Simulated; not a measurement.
**Collinear magnetic orders of Fe3C**

Wanted: the moments of Fe3C and the energy of each order that was tried.

Calculated with an electronic-structure code; PBEsol; plane-wave spin-polarised DFT, collinear, default PAW files, self-consistent single point.

### 1. The structure

The structure is hexagonal, space group P6_322 (No. 182). The conventional cell has a = 4.662 Å, b = 4.662 Å, c = 4.318 Å, α = 90.00°, β = 90.00°, γ = 120.00°. Fe has 2 C at 1.93 Å nearest. Nearest to C lie 6 Fe at 1.93 Å. Farther neighbours are not listed.

### 2. Start 1: ferro ++++++

The first start has every moment pointing the same way.

The input, input.yaml:

```yaml
crystal:
  lattice:
    - [4.6619346717, 0.0, 0.0]
    - [-2.3309673359, 4.0373538565, 0.0]
    - [0.0, 0.0, 4.31826627]
  atoms:
    - { symbol: Fe, position: [0.0, 0.68382525, 0.5], spin: 2.8 }
    - { symbol: Fe, position: [0.0, 0.31617475, 0.0], spin: 2.8 }
    - { symbol: Fe, position: [0.68382525, 0.68382525, 0.0], spin: 2.8 }
    - { symbol: Fe, position: [0.68382525, 0.0, 0.5], spin: 2.8 }
    - { symbol: Fe, position: [0.31617475, 0.31617475, 0.5], spin: 2.8 }
    - { symbol: Fe, position: [0.31617475, 0.0, 0.0], spin: 2.8 }
    - { symbol: C, position: [0.66666667, 0.33333333, 0.75] }
    - { symbol: C, position: [0.33333333, 0.66666667, 0.25] }
magnetization:
  spin_polarized: true
kpoints:
  mp_grid: { grid: [12, 12, 10] }
hamiltonian:
  xc: pbesol
scf:
  occupations: { method: fermi_dirac, width: 0.15 }
  lower_state_search: "off"
checkpoint:
  write: ground.run
  compress: false
  write_wavefunctions: false
  write_every: 100000
```

Run with:

```console
$ dft run input.yaml --threads 4 --pin off --max-ram 8192MiB --backend cpu --events-out ev --progress --plain --runs-dir out
```

Numbers of over 12 decimals in the logs are rounded to 6 here.

Log:

```text
band count auto-derived: 74 (N_el = 104.0; filled up to band 52; 73 by the electrons, moments and atoms)
Engine: dft, aarch64-unknown-linux-gnu
Pseudopotentials: kind: paw
Pseudopotential: Fe, paw, valence charge 16, recommended cutoff 420 eV (normal), Fe.paw
Pseudopotential: C, paw, valence charge 4, recommended cutoff 420 eV (normal), C.paw
Functional definition: PBEsol
  exchange = pbesol_x
  correlation = pbesol_c
Crystal: 8 atoms, lattice volume = 81.278 Å³
Basis set: ecut = 420 eV, 1605 PW (Γ)
Bands: 74, of which v1, the nominal top of the filled ones, is band 52 counted from 1 (51 counted from 0)
Symmetry: 12 space group operations
Space group: P6322 (ITA 182), of the structure as read, at distance tolerance 4.3e-5 Å
Magnetic group: BNS 182.179 (UNI 1409), of the structure as read, at distance tolerance 4.3e-5 Å
k-points: 114 of 1440 (time reversal used)
Non-local potential: Fe, projectors of the file, l = 0: 3, l = 1: 2, l = 2: 3, l = 3: 1
Non-local potential: C, projectors of the file, l = 0: 2, l = 1: 2, l = 2: 1
PAW form: soft (Blöchl's): semilocal exchange-correlation on the pseudo side does not see the compensation charge
PAW frozen core: Fe, regenerated for the run's functional, and the local potential with it (the file was generated under x = pbe(κ = 0.804, μ = 0.219515), c = pbe(β = 0.066725))
PAW frozen core: C, regenerated for the run's functional, and the local potential with it (the file was generated under x = pbe(κ = 0.804, μ = 0.219515), c = pbe(β = 0.066725))
PAW one-centre angular grid: Fe, 590 points (default); XC on 64 Gauss nodes
PAW one-centre angular grid: C, 110 points (default); XC on 64 Gauss nodes
Initial density: superposition of atomic densities (chi_scale 0.1, normalization cell, long waves kept (reshape's long-wave potential 0.01 eV rms))
Starting moments: Σ|m| = 16.8 μB on 6 of 8 sites
Initial wavefunctions: pseudopotential atomic-orbital guess
Functional: x = pbesol(κ = 0.804, μ = 0.123457), c = pbesol(β = 0.046)
SCF iter   1: F=—  HF=-27186.152487 eV  |F-HF|=—  |Δ(HF+E_count)|=         —  Δρ=6.67e-2 (↑6.67e-2 ↓4.02e-2)  dr2=3.53e0  dr2_m=1.39e0  M=13.032 μB ∫|m|=13.554 μB  β_m=0.30  ethr=3.10e-3  ⟨swp⟩=5.3  Hψ=52355  notcnv=0  defer=471
preconditioner: auto → Kerker (q_TF=auto, 2.843 Å⁻¹)  [metal: Δε(μ)=0.002 eV  Ē_g=9.073 eV  σ=0.150 eV  W_gap=0.00  n_scr=26 (ndim 8)  ℏωp=30.8 eV  f_vac=0.000  D(μ)=6.12/eV (n_scr^D=70)]
spin=Collinear: Kerker preconditioning applied to the charge; magnetization (m = ρ↑ − ρ↓) channel mixes plain (no charge-response kernel on spin).
SCF iter   2: F=—  HF=-27186.257775 eV  |F-HF|=—  |Δ(HF+E_count)|=   1.05e-1  Δρ=4.24e-2 (↑4.24e-2 ↓3.21e-2)  dr2=1.02e0  dr2_m=8.35e-1  M=12.722 μB ∫|m|=13.366 μB  β_m=0.30  ethr=3.10e-3  ⟨swp⟩=2.0  Hψ=22093  notcnv=0  defer=1241
SCF iter   3: F=—  HF=-27186.282293 eV  |F-HF|=—  |Δ(HF+E_count)|=   2.45e-2  Δρ=2.81e-2 (↑2.81e-2 ↓2.74e-2)  dr2=1.70e-1  dr2_m=5.42e-1  M=12.440 μB ∫|m|=13.181 μB  β_m=0.30  ethr=9.80e-4  ⟨swp⟩=2.0  Hψ=24795  notcnv=0  defer=1241
SCF iter   4: F=—  HF=-27186.381741 eV  |F-HF|=—  |Δ(HF+E_count)|=   9.94e-2  Δρ=2.25e-2 (↑2.21e-2 ↓2.25e-2)  dr2=4.57e-2  dr2_m=3.60e-1  M=12.220 μB ∫|m|=13.030 μB  β_m=0.30  ethr=1.64e-4  ⟨swp⟩=2.2  Hψ=28253  notcnv=0  defer=1246
SCF iter   5: F=—  HF=-27186.469632 eV  |F-HF|=—  |Δ(HF+E_count)|=   8.79e-2  Δρ=1.82e-2 (↑1.65e-2 ↓1.82e-2)  dr2=6.94e-3  dr2_m=2.23e-1  M=12.085 μB ∫|m|=12.940 μB  β_m=0.30  ethr=4.40e-5  ⟨swp⟩=2.0  Hψ=21595  notcnv=0  defer=1246
SCF iter   6: F=—  HF=-27186.519605 eV  |F-HF|=—  |Δ(HF+E_count)|=   5.00e-2  Δρ=1.42e-2 (↑1.35e-2 ↓1.42e-2)  dr2=2.02e-3  dr2_m=1.43e-1  M=11.976 μB ∫|m|=12.863 μB  β_m=0.30  ethr=6.67e-6  ⟨swp⟩=2.4  Hψ=24295  notcnv=0  defer=1246
SCF iter   7: F=—  HF=-27186.547617 eV  |F-HF|=—  |Δ(HF+E_count)|=   2.80e-2  Δρ=1.14e-2 (↑1.14e-2 ↓1.08e-2)  dr2=8.17e-4  dr2_m=9.18e-2  M=11.891 μB ∫|m|=12.799 μB  β_m=0.30  ethr=1.94e-6  ⟨swp⟩=2.0  Hψ=27048  notcnv=0  defer=1246
SCF iter   8: F=—  HF=-27186.564687 eV  |F-HF|=—  |Δ(HF+E_count)|=   1.71e-2  Δρ=9.29e-3 (↑9.29e-3 ↓8.83e-3)  dr2=1.72e-4  dr2_m=6.11e-2  M=11.814 μB ∫|m|=12.739 μB  β_m=0.30  ethr=7.86e-7  ⟨swp⟩=2.8  Hψ=29459  notcnv=0  defer=1246
Mixer restart at iter 8: flushing history
spin-set hold released at iteration 8 (site moments contracting): the magnetisation degrees of freedom join the quasi-Newton model from the next iteration; the mixer history was flushed
SCF iter   9: F=—  HF=-27186.574719 eV  |F-HF|=—  |Δ(HF+E_count)|=   1.00e-2  Δρ=7.63e-3 (↑7.63e-3 ↓7.21e-3)  dr2=1.35e-4  dr2_m=4.10e-2  M=11.753 μB ∫|m|=12.689 μB  β_m=0.50  ethr=1.65e-7  ⟨swp⟩=2.0  Hψ=27615  notcnv=0  defer=1246
SCF iter  10: F=—  HF=-27186.590159 eV  |F-HF|=—  |Δ(HF+E_count)|=   1.54e-2  Δρ=2.34e-3 (↑2.00e-3 ↓2.34e-3)  dr2=1.19e-4  dr2_m=3.50e-3  M=11.542 μB ∫|m|=12.501 μB  β_m=0.82  ethr=1.29e-7  ⟨swp⟩=2.3  Hψ=29337  notcnv=0  defer=1246
SCF iter  11: F=—  HF=-27186.591455 eV  |F-HF|=—  |Δ(HF+E_count)|=   1.30e-3  Δρ=1.05e-3 (↑1.05e-3 ↓3.67e-4)  dr2=9.92e-4  dr2_m=1.10e-4  M=11.453 μB ∫|m|=12.400 μB  β_m=0.67  ethr=1.14e-7  ⟨swp⟩=3.0  Hψ=32388  notcnv=0  defer=1246
SCF iter  12: F=—  HF=-27186.591270 eV  |F-HF|=—  |Δ(HF+E_count)|=   1.85e-4  Δρ=4.16e-4 (↑2.01e-4 ↓4.16e-4)  dr2=1.64e-4  dr2_m=2.52e-5  M=11.447 μB ∫|m|=12.395 μB  β_m=0.64  ethr=1.14e-7  ⟨swp⟩=2.3  Hψ=29202  notcnv=0  defer=1246
SCF iter  13: F=—  HF=-27186.591268 eV  |F-HF|=—  |Δ(HF+E_count)|=   2.70e-6  Δρ=1.10e-4 (↑4.31e-5 ↓1.10e-4)  dr2=4.96e-6  dr2_m=3.59e-6  M=11.443 μB ∫|m|=12.385 μB  β_m=0.82  ethr=1.14e-7  ⟨swp⟩=2.0  Hψ=23999  notcnv=0  defer=1246
SCF iter  14: F=—  HF=-27186.591256 eV  |F-HF|=—  |Δ(HF+E_count)|=   1.16e-5  Δρ=1.54e-5 (↑1.01e-5 ↓1.54e-5)  dr2=3.08e-8  dr2_m=1.15e-7  M=11.441 μB ∫|m|=12.382 μB  β_m=0.91  ethr=9.62e-11  ⟨swp⟩=1.8  Hψ=50339  notcnv=0
SCF iter  15: F=-27186.591256 eV  HF=-27186.591256 eV  |F-HF|=9.66e-9  |Δ(HF+E_count)|=   1.67e-7  Δρ=3.82e-6 (↑2.14e-6 ↓3.82e-6)  dr2=1.67e-8  dr2_m=1.62e-9  M=11.441 μB ∫|m|=12.381 μB  ethr=2.96e-11  ⟨swp⟩=3.0  Hψ=36042  notcnv=0
SCF 1 converged in 15 iterations: F = -27186.591256 eV  dr2 = 1.67e-8
  greatest PAW one-centre occupation: 1.002 electrons in one spin orbital (limit 2), on the Fe atom at site 5 (counted from 0), in its partial waves of l = 1
SCF converged after 15 iterations
Magnetization: 11.4410 μB (57.7205 up, 46.2795 down)
Absolute magnetization: 12.3810 μB (∫|ρ↑−ρ↓|, with the PAW one-centre terms)
Spin contamination: 0.1703 ħ² per cell (⟨S²⟩ above its minimum at these occupations)
Per-site moments (μB) at R_I (Å): [(1.832248, 0.794640), (1.832248, 0.794640), (1.832248, 0.794640), (1.832248, 0.794640), (1.832248, 0.794640), (1.832248, 0.794640), (-0.119555, 0.794640), (-0.119555, 0.794640)]
Free energy (F): -27186.591256 eV
Harris-Foulkes:  -27186.591256 eV  (|F-HF|=9.66e-9)
Internal energy: -27186.086907 eV  (E = F + TS)
E sigma→0 (E₀):  -27186.339081 eV
Entropy (-TS):   -0.504349 eV (-63.044 meV/atom)
Fermi energy:    17.396590 eV
--- Per-component energies (eV) ---
  E_band       = -1334.980232
  E_kinetic    = 2283.742670
  E_local      = -13219.533445  (includes V_loc(G=0)·N_el)
  E_nonlocal   = 1366.198826
  E_hartree    = 5525.095513
  E_xc         = -799.448045
  E_vxc        = -1029.081803  (∫ρ·V_xc dr)
  E_paw        = -8193.471810  (= ΣΔE_a)
  E_vpaw       = -1786.484725  (= ΣTr[D̂ρ^β])
  E_aug_tail   = 0.004801  (compensation charges beyond the density's cutoff)
  E_ewald      = -14149.792828
  E_core_change = 1.117411  (= ΣΔE_core)
  E_smearing   = -0.504349  (= −TS)
  E_closure    = 0.000000  (closes the sum)
  Σ components = -27186.591256   (vs F -27186.591256, Δ=0.00e0)
```

Wall time 47 s (4 threads of Arm Neoverse V2, shared host); peak memory 1.1 GiB.

Site moment by atom:

```tsv
atom	site moment (μB)
Fe1	1.83
Fe2	1.83
Fe3	1.83
Fe4	1.83
Fe5	1.83
Fe6	1.83
C7	-0.12
C8	-0.12
```

The run ends ferromagnetic, with moments up to 1.83 μB.

### 3. Run 2 (antiferro +−++−−)

Now an order with opposed moments, at the same cutoff and smearing.

input.yaml, the sections that differ from step 2:

```yaml
crystal:
  lattice:
    - [4.6619346717, 0.0, 0.0]
    - [-2.3309673359, 4.0373538565, 0.0]
    - [0.0, 0.0, 4.31826627]
  atoms:
    - { symbol: Fe, position: [0.0, 0.68382525, 0.5], spin: 2.8 }
    - { symbol: Fe, position: [0.0, 0.31617475, 0.0], spin: -2.8 }
    - { symbol: Fe, position: [0.68382525, 0.68382525, 0.0], spin: 2.8 }
    - { symbol: Fe, position: [0.68382525, 0.0, 0.5], spin: 2.8 }
    - { symbol: Fe, position: [0.31617475, 0.31617475, 0.5], spin: -2.8 }
    - { symbol: Fe, position: [0.31617475, 0.0, 0.0], spin: -2.8 }
    - { symbol: C, position: [0.66666667, 0.33333333, 0.75] }
    - { symbol: C, position: [0.33333333, 0.66666667, 0.25] }
# magnetization, kpoints, hamiltonian, scf, checkpoint: as in step 2
```

Log:

```text
[...]
Crystal: 8 atoms, lattice volume = 81.278 Å³
Basis set: ecut = 420 eV, 1605 PW (Γ)
Bands: 74, of which v1, the nominal top of the filled ones, is band 52 counted from 1 (51 counted from 0)
Symmetry: 2 space group operations
[...]
k-points: 398 of 1440 (time reversal used)
[...]
Starting moments: Σ|m| = 16.8 μB on 6 of 8 sites
Starting magnetic order: altermagnet, d-wave, planar spin-momentum locking; spin-degenerate planes through Γ normal to [0 0 1], [1 -1 0] of the run's lattice
[...]
SCF iter   1: F=—  HF=-27185.683377 eV  |F-HF|=—  |Δ(HF+E_count)|=         —  Δρ=6.17e-2 (↑6.17e-2 ↓6.17e-2)  dr2=4.50e0  dr2_m=1.83e0  M=0.000 μB ∫|m|=13.210 μB  β_m=0.30  ethr=3.10e-3  ⟨swp⟩=4.9  Hψ=184867  notcnv=0  defer=3327
[...]
SCF iter  25: F=-27185.864187 eV  HF=-27185.864187 eV  |F-HF|=1.89e-8  |Δ(HF+E_count)|=  6.91e-11  Δρ=2.75e-6 (↑2.43e-6 ↓2.75e-6)  dr2=1.92e-8  dr2_m=9.49e-10  M=0.000 μB ∫|m|=10.365 μB  ethr=9.62e-11  ⟨swp⟩=2.0  Hψ=101871  notcnv=0
SCF 1 converged in 25 iterations: F = -27185.864187 eV  dr2 = 1.92e-8
[...]
SCF converged after 25 iterations
Magnetization: 0.0001 μB (52.0001 up, 51.9999 down)
Absolute magnetization: 10.3676 μB (∫|ρ↑−ρ↓|, with the PAW one-centre terms)
[...]
Per-site moments (μB) at R_I (Å): [(1.417080, 0.794640), (-1.417041, 0.794640), (1.712120, 0.794640), (1.417080, 0.794640), (-1.712100, 0.794640), (-1.417041, 0.794640), (-1.341415171799154e-6, 0.794640), (-1.3414151720301857e-6, 0.794640)]
Free energy (F): -27185.864187 eV
[...]
Internal energy: -27185.077678 eV  (E = F + TS)
E sigma→0 (E₀):  -27185.470932 eV
Entropy (-TS):   -0.786509 eV (-98.314 meV/atom)
Fermi energy:    17.409329 eV
[...]
```

Wall time 4.2 min (4 threads); peak memory 3.1 GiB; 16 min of CPU time.

Site moment by atom:

```tsv
atom	site moment (μB)
Fe1	1.42
Fe2	-1.42
Fe3	1.71
Fe4	1.42
Fe5	-1.71
Fe6	-1.42
C7	0.00
C8	0.00
```

The run ends antiferromagnetic, with moments up to 1.71 μB, 90.9 meV an atom above the first run in free energy.

### 4. Start 3: antiferro +−−++−

The density is converged from the given moments; the state reached depends on that start.

input.yaml, the sections that differ from step 3:

```yaml
crystal:
  lattice:
    - [4.6619346717, 0.0, 0.0]
    - [-2.3309673359, 4.0373538565, 0.0]
    - [0.0, 0.0, 4.31826627]
  atoms:
    - { symbol: Fe, position: [0.0, 0.68382525, 0.5], spin: 2.8 }
    - { symbol: Fe, position: [0.0, 0.31617475, 0.0], spin: -2.8 }
    - { symbol: Fe, position: [0.68382525, 0.68382525, 0.0], spin: -2.8 }
    - { symbol: Fe, position: [0.68382525, 0.0, 0.5], spin: 2.8 }
    - { symbol: Fe, position: [0.31617475, 0.31617475, 0.5], spin: 2.8 }
    - { symbol: Fe, position: [0.31617475, 0.0, 0.0], spin: -2.8 }
    - { symbol: C, position: [0.66666667, 0.33333333, 0.75] }
    - { symbol: C, position: [0.33333333, 0.66666667, 0.25] }
# magnetization, kpoints, hamiltonian, scf, checkpoint: as in step 3
```

Log:

```text
[...]
Crystal: 8 atoms, lattice volume = 81.278 Å³
Basis set: ecut = 420 eV, 1605 PW (Γ)
Bands: 74, of which v1, the nominal top of the filled ones, is band 52 counted from 1 (51 counted from 0)
Symmetry: 6 space group operations
[...]
k-points: 162 of 1440 (time reversal used)
[...]
Starting moments: Σ|m| = 16.8 μB on 6 of 8 sites
[...]
Per-site moments (μB) at R_I (Å): [(1.385960, 0.794640), (-1.385664, 0.794640), (-1.385664, 0.794640), (1.385960, 0.794640), (1.385960, 0.794640), (-1.385664, 0.794640), (-6.592019003055828e-6, 0.794640), (-6.592019002372538e-6, 0.794640)]
Free energy (F): -27185.563266 eV
[...]
Internal energy: -27184.618379 eV  (E = F + TS)
E sigma→0 (E₀):  -27185.090822 eV
Entropy (-TS):   -0.944887 eV (-118.111 meV/atom)
Fermi energy:    17.318897 eV
[...]
[key lines of the parts left out:]
SCF converged after 19 iterations
Magnetization: 0.0009 μB (52.0005 up, 51.9995 down)
```

Run time: 80 s. Hardware: 4 threads; peak memory 1.5 GiB; 5.2 min of CPU time.

Site moment by atom:

```tsv
atom	site moment (μB)
Fe1	1.39
Fe2	-1.39
Fe3	-1.39
Fe4	1.39
Fe5	1.39
Fe6	-1.39
C7	0.00
C8	0.00
```

The run ends antiferromagnetic, with moments up to 1.39 μB, 128 meV an atom above the first run in free energy.

(Part 1 of 2 ends here.)

[Logs and program files are shortened in this print: banners, set-up blocks, solver, clock and traceback lines can be left out without a mark of their own.]

[Logs are printed without paths, hosts, clocks, repeated set-up lines and the standing remarks that a program may print on its own settings, such as how far it seeks lower states.]

[Hosts, paths, dates, database ids (printed as entryN), source tags and the programs' standing remarks are cut or masked in the printed files.]

[Where a cell is said to come from a database of computed structures, the database is the Materials Project.]
